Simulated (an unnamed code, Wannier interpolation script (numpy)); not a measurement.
# TaRu: cost and accuracy of the Hall conductivities, part 2 of 2

Aim: repeat the whole chain for TaRu with tighter settings, and see what each step buys.

unnamed code; PBE, plane waves, spinors with spin–orbit coupling; Wannier interpolation.

So far. Step 5 (The state with spin–orbit coupling, the unnamed code): Against the run before, the free energy moves by -120 meV an atom.

### Step 7. Interpolation on dense meshes

Level of this step: Wannier interpolation of PBE plane-wave DFT on spinors with spin-orbit coupling, norm-conserving fully relativistic potentials; rigid bands, intrinsic parts; majority spin along the axis (Wannier interpolation script (numpy)).

The script again builds its own model from the overlaps and sums it.

Input file berry.in:

```
seed = w
model = projections
fermi_energy = 21.08354
temperature = 200
threads = 2
electrons = 13
moments = 0.000 -0.000 0.019  0.000 -0.000 0.197
meshes = 15 15 15  35 35 35  50 50 50
reduce_mesh = true
outer_window = 12.14 59.51
frozen_window = 12.14 25.08
subspace_iterations = 15
spread_steps = 150
start = atomic
l_leaves_out = 2 5  # p shells of the metals
broadening = 0.2
plane = -0.5 -0.0 -0.5  1 0 0  0 0 1
plane_points = 61
node_window = 0.2
node_mesh = 14
tight_binding_limit = true
bands_file = bands.tsv
path = 0 0 0  0 0.5 0  0.5 0.5 0  0 0 0  0.5 0.5 0.5  0 0.5 0
check_window = 1.5
```

The run is started by

```sh
$ python berry.py berry.in
```

Output:

```text
Wannier interpolation of Berry-phase quantities

 bands 88, functions 36, k-points 125 (5 5 5), neighbours 6
 states in the outer window: 64 to 71; frozen: 20 to 22
 subspace: Omega_I = 33.5025 A^2 after 15 iterations; least singular value of the projections 3.38e-02; spread descent 63 steps; share on the trial orbitals 0.9864
 total spread 54.4940 A^2
   n      centre (A)                     spread (A^2)
   1    1.5944    1.5928    1.5934     1.7251
   2    1.5929    1.5935    1.5935     1.7260
   3    1.5935    1.5935    1.5950     2.3574
   4    1.5935    1.5935    1.5930     2.3609
   5    1.5922    1.5935    1.5935     2.3571
   6    1.5943    1.5935    1.5935     2.3612
[...]
sums are averaged over 16 operations of the point group (8 with time reversal)
 Fermi level of the model for 13 electrons at 200 K: 21.0900 eV (+6 meV from the typed one)

 bands on the path within 1.5 eV of the Fermi level: miss against the run's own, r.m.s. 27.8 meV, largest 184 meV (874 levels)
 model ready after 18 s

 anomalous Hall conductivity at the Fermi level (S/cm)
   mesh            T = 0: yz          zx          xy    |  T: yz          zx          xy       seconds   points summed
   15   15   15          0.0         0.0       -74.9  |         0.0         0.0        -9.6       4.6      3375
   35   35   35          0.0         0.0     -2973.5  |         0.0         0.0      -424.9       6.4      5000
   50   50   50          0.0         0.0      -958.1  |         0.0         0.0      -275.6      19.8     15750
 mesh 15 15 15: spin Hall z:xy x:yz y:zx     467.1     769.3     434.8; orbital    2661.1    2466.7    2268.8; Nernst   0.000   0.000  -1.237
 mesh 35 35 35: spin Hall z:xy x:yz y:zx     529.5     648.5     679.9; orbital    2611.4    2492.8    2357.9; Nernst   0.000   0.000  -3.590
 mesh 50 50 50: spin Hall z:xy x:yz y:zx     636.1     899.0     808.1; orbital    2467.0    2307.0    2292.8; Nernst   0.000   0.000  -1.224
 without the off-diagonal position elements, mesh 35 35 35, at T:         0.0         0.0      -418.8
 largest part removed by the averaging on the shifted mesh 15 15 15 (noise of model and mesh): ahc 18, shc 239, ohc 517

 at the Fermi level, T = 200 K: states below 12.999, density of states 3.230 /eV a cell
 anomalous Nernst conductivity yz zx xy (A/(m K)):     0.000     0.000    -1.224
 plasma energies xx yy zz (eV):    5.840    5.840    5.841
 spin moment of the model (muB):    0.000    0.000    0.269
 orbital moment about the atoms (muB):   0.0000   0.0000   0.0036
 spin Hall conductivity ((hbar/e) S/cm); rows current, columns field
   x         0.0        0.0        0.0
             0.0        0.0      899.0
             0.0     -808.1        0.0
   y         0.0        0.0     -899.0
             0.0        0.0        0.0
           808.1        0.0        0.0
   z         0.0      636.1        0.0
          -636.1        0.0        0.0
             0.0        0.0        0.0
 orbital (atom-centred) Hall conductivity ((hbar/e) S/cm); rows current, columns field
   x         0.0        0.0        0.0
             0.0        0.0     2307.0
             0.0    -2292.8        0.0
   y         0.0        0.0    -2307.0
             0.0        0.0        0.0
          2292.8        0.0        0.0
   z         0.0     2467.0        0.0
         -2467.0        0.0        0.0
             0.0        0.0        0.0
[...]
curvature map on 61 x 61 points: largest |Omega| x y z (A^2)       55.8        0.0       24.1

 touching points of neighbouring bands within 0.2 eV: 40 found (12 s; the search isn't exhaustive)
    k (fractional)              lower band  E-EF (eV)  Chern number
  -0.4999  -0.4999  -0.4975       15      -0.148 line or unresolved
  -0.4914   0.0019   0.0000       15      -0.192 line or unresolved
   0.0020  -0.4914   0.0000       15      -0.192 line or unresolved
   0.3798   0.3573   0.5000       14      -0.008 line or unresolved
   0.4412  -0.3480  -0.5000       14      -0.099 line or unresolved
  -0.3480   0.4412   0.5000       14      -0.099 line or unresolved
   0.5000   0.5000   0.4975       15      -0.148 line or unresolved
  -0.3599  -0.4789  -0.5000       14      -0.154 line or unresolved
  -0.4789  -0.3599   0.5000       14      -0.154 line or unresolved
   0.5000   0.5000  -0.3622       14      -0.164 line or unresolved
  -0.3453  -0.4027  -0.5000       14      -0.030 line or unresolved
  -0.4027  -0.3453   0.5000       14      -0.030 line or unresolved
  -0.4573   0.0011   0.0000       15      -0.145 line or unresolved
   0.0011  -0.4573   0.0000       15      -0.145 line or unresolved
  -0.1294  -0.2082   0.5000       13      -0.097 line or unresolved
  -0.2082  -0.1294  -0.5000       13      -0.097 line or unresolved
   0.1502  -0.2022  -0.5000       13      -0.028 line or unresolved
  -0.2022   0.1502   0.5000       13      -0.028 line or unresolved
   0.4248   0.3440   0.5000       14      -0.068 line or unresolved
   0.3440   0.4248  -0.5000       14      -0.068 line or unresolved
  -0.3604  -0.4817  -0.5000       14      -0.157 line or unresolved
  -0.4817  -0.3604   0.5000       14      -0.157 line or unresolved
  -0.4569   0.3534  -0.5000       14      -0.127 line or unresolved
   0.3534  -0.4569   0.5000       14      -0.127 line or unresolved
   0.5000   0.5000   0.3622       14      -0.164 line or unresolved
  -0.0009   0.4537   0.0000       15      -0.136 line or unresolved
   0.4538  -0.0009   0.0000       15      -0.136 line or unresolved
   0.3597   0.3597   0.4731       14       0.035 line or unresolved
   0.5000  -0.0020   0.0005       15      -0.194 line or unresolved
  -0.0020  -0.5000   0.0005       15      -0.194 line or unresolved
  -0.3593   0.3772   0.5000       14      -0.007 line or unresolved
   0.3771  -0.3594  -0.5000       14      -0.007 line or unresolved
  -0.5000   0.5000   0.0801       12      -0.002       -2
   0.4687   0.0015   0.0000       15      -0.167 line or unresolved
   0.0015   0.4687   0.0000       15      -0.167 line or unresolved
  -0.0013   0.4615   0.0000       15      -0.154 line or unresolved
   0.4617  -0.0013   0.0000       15      -0.154 line or unresolved
  -0.0563  -0.4992  -0.5000       12       0.130 line or unresolved
  -0.4992  -0.0562   0.5000       12       0.130 line or unresolved
   0.1551   0.5000   0.4989       13      -0.183 line or unresolved

 done after 71 s
```

Run time: 72 s. Hardware: 2 threads of Arm Neoverse V2, shared host; peak memory 0.58 GiB; 1.8 min of CPU time.

The model follows the run's bands within 1.5 eV of the Fermi energy to 28 meV r.m.s. and 184 meV at worst, inside the 50 and 400 meV that were set as limits.

On the meshes from coarse to fine the Hall conductivity along the spin axis at 200 K reads -10, -425 and -276 S/cm. The last step changes it by about 54 %, so the sum is not converged.

On the meshes from coarse to fine the spin Hall component z:xy at 200 K reads 467, 530 and 636 (hbar/e) S/cm. The last step changes it by about 17 %, so the sum is not converged.

### Step 8. Side by side

```csv
run,spin Hall conductivity ((hbar/e) S/cm),"miss along the path near the Fermi energy, r.m.s. (eV)",core-minutes
"800 eV, SCF 5×5×5, Wannier 4×4×4",588,0.0233,5.1
"1140 eV, SCF 8×8×8, Wannier 5×5×5",636,0.0278,15
```

The runs together, line z:xy. Spin Hall conductivity, z:xy against shift of the Fermi energy, zero at the neutral filling; values in (hbar/e) S/cm:

```
shift of the Fermi energy (eV)  800 eV, SCF 5×5×5, Wannier 4×4×4  1140 eV, SCF 8×8×8, Wannier 5×5×5
                         -1.50                              28.6                               71.8
                         -1.40                              25.8                                 64
                         -1.35                              35.1                               58.6
                         -1.25                              40.9                               64.4
                         -1.20                              46.9                               60.6
                         -1.10                              48.5                               64.7
                         -1.00                              58.2                               69.5
                         -0.95                              63.6                               71.4
                         -0.85                              69.2                               75.5
                         -0.75                                70                               75.2
                         -0.70                              76.3                               84.3
                         -0.60                              88.9                                 87
                         -0.55                              89.2                               96.7
                         -0.45                               109                                148
                         -0.35                               165                                173
                         -0.30                               189                                233
                         -0.20                               374                                390
                         -0.10                               770                                654
                         -0.05                               850                                626
                          0.00                               588                                636
                          0.05                               397                                660
                          0.10                               332                                719
                          0.20                               403                                418
                          0.30                               351                                304
                          0.35                               178                                133
                          0.45                              -264                               -270
                          0.55                              -562                               -573
                          0.60                              -553                               -580
                          0.70                              -354                               -352
                          0.75                              -147                                -82
                          0.85                               132                                299
                          0.95                               133                                453
                          1.00                               225                                400
                          1.10                               261                                140
                          1.20                             -97.1                              -56.8
                          1.25                              -198                               -162
                          1.35                              -310                               -460
                          1.40                              -397                               -521
                          1.50                              -562                               -668
```

### Step 9. What came out

```yaml
spin_hall_conductivity_z_xy_800_ev_scf_5x5x5_wannier_4x4x4: 588 (hbar/e) S/cm, in doubt
spin_hall_conductivity_z_xy_1140_ev_scf_8x8x8_wannier_5x5x5: 636 (hbar/e) S/cm, in doubt
```

**Reading.** From the first to the last of the runs compared the spin Hall conductivity goes from 588 to 636 (hbar/e) S/cm, at 2.9 times the cost; the last two runs differ by about 48, less than the last mesh step of their own sums (107), so at the Fermi energy no effect of these settings is shown. In doubt for 800 eV, SCF 5×5×5, Wannier 4×4×4: the spin Hall value (not converged in the mesh). In doubt for 1140 eV, SCF 8×8×8, Wannier 5×5×5: the Hall value (not converged in the mesh) and the spin Hall value (not converged in the mesh). 1 further run of the series didn't reach a zone sum or differed in other settings, and is left out. The key l_leaves_out is set in some of the runs alone, so the orbital Hall values in their logs rest on different operators. Some of the Wannier steps also ran the program's own minimisation, which adds to their cost and isn't used in the sums. Even the last cutoff lies under the one recommended for the potentials. The runs did not all end in the same magnetic state: non-magnetic (800 eV, SCF 5×5×5, Wannier 4×4×4) and weakly magnetic (1140 eV, SCF 8×8×8, Wannier 5×5×5). Only the intrinsic part is computed; wherever there are carriers, scattering adds side-jump and skew parts of either sign.

[Logs and program files are shortened in this print: banners, set-up blocks, solver, clock and traceback lines can be left out without a mark of their own.]

[Logs are printed without paths, hosts, clocks, repeated set-up lines and the standing remarks that a program may print on its own settings, such as how far it seeks lower states.]

[Hosts, paths, dates, database ids (printed as entryN), source tags and the programs' standing remarks are cut or masked in the printed files.]

[Where a cell is said to come from a database of computed structures, the database is the Materials Project.]

[Lattice constants of own cells that a recipe calls measured were typed without a cited source.]
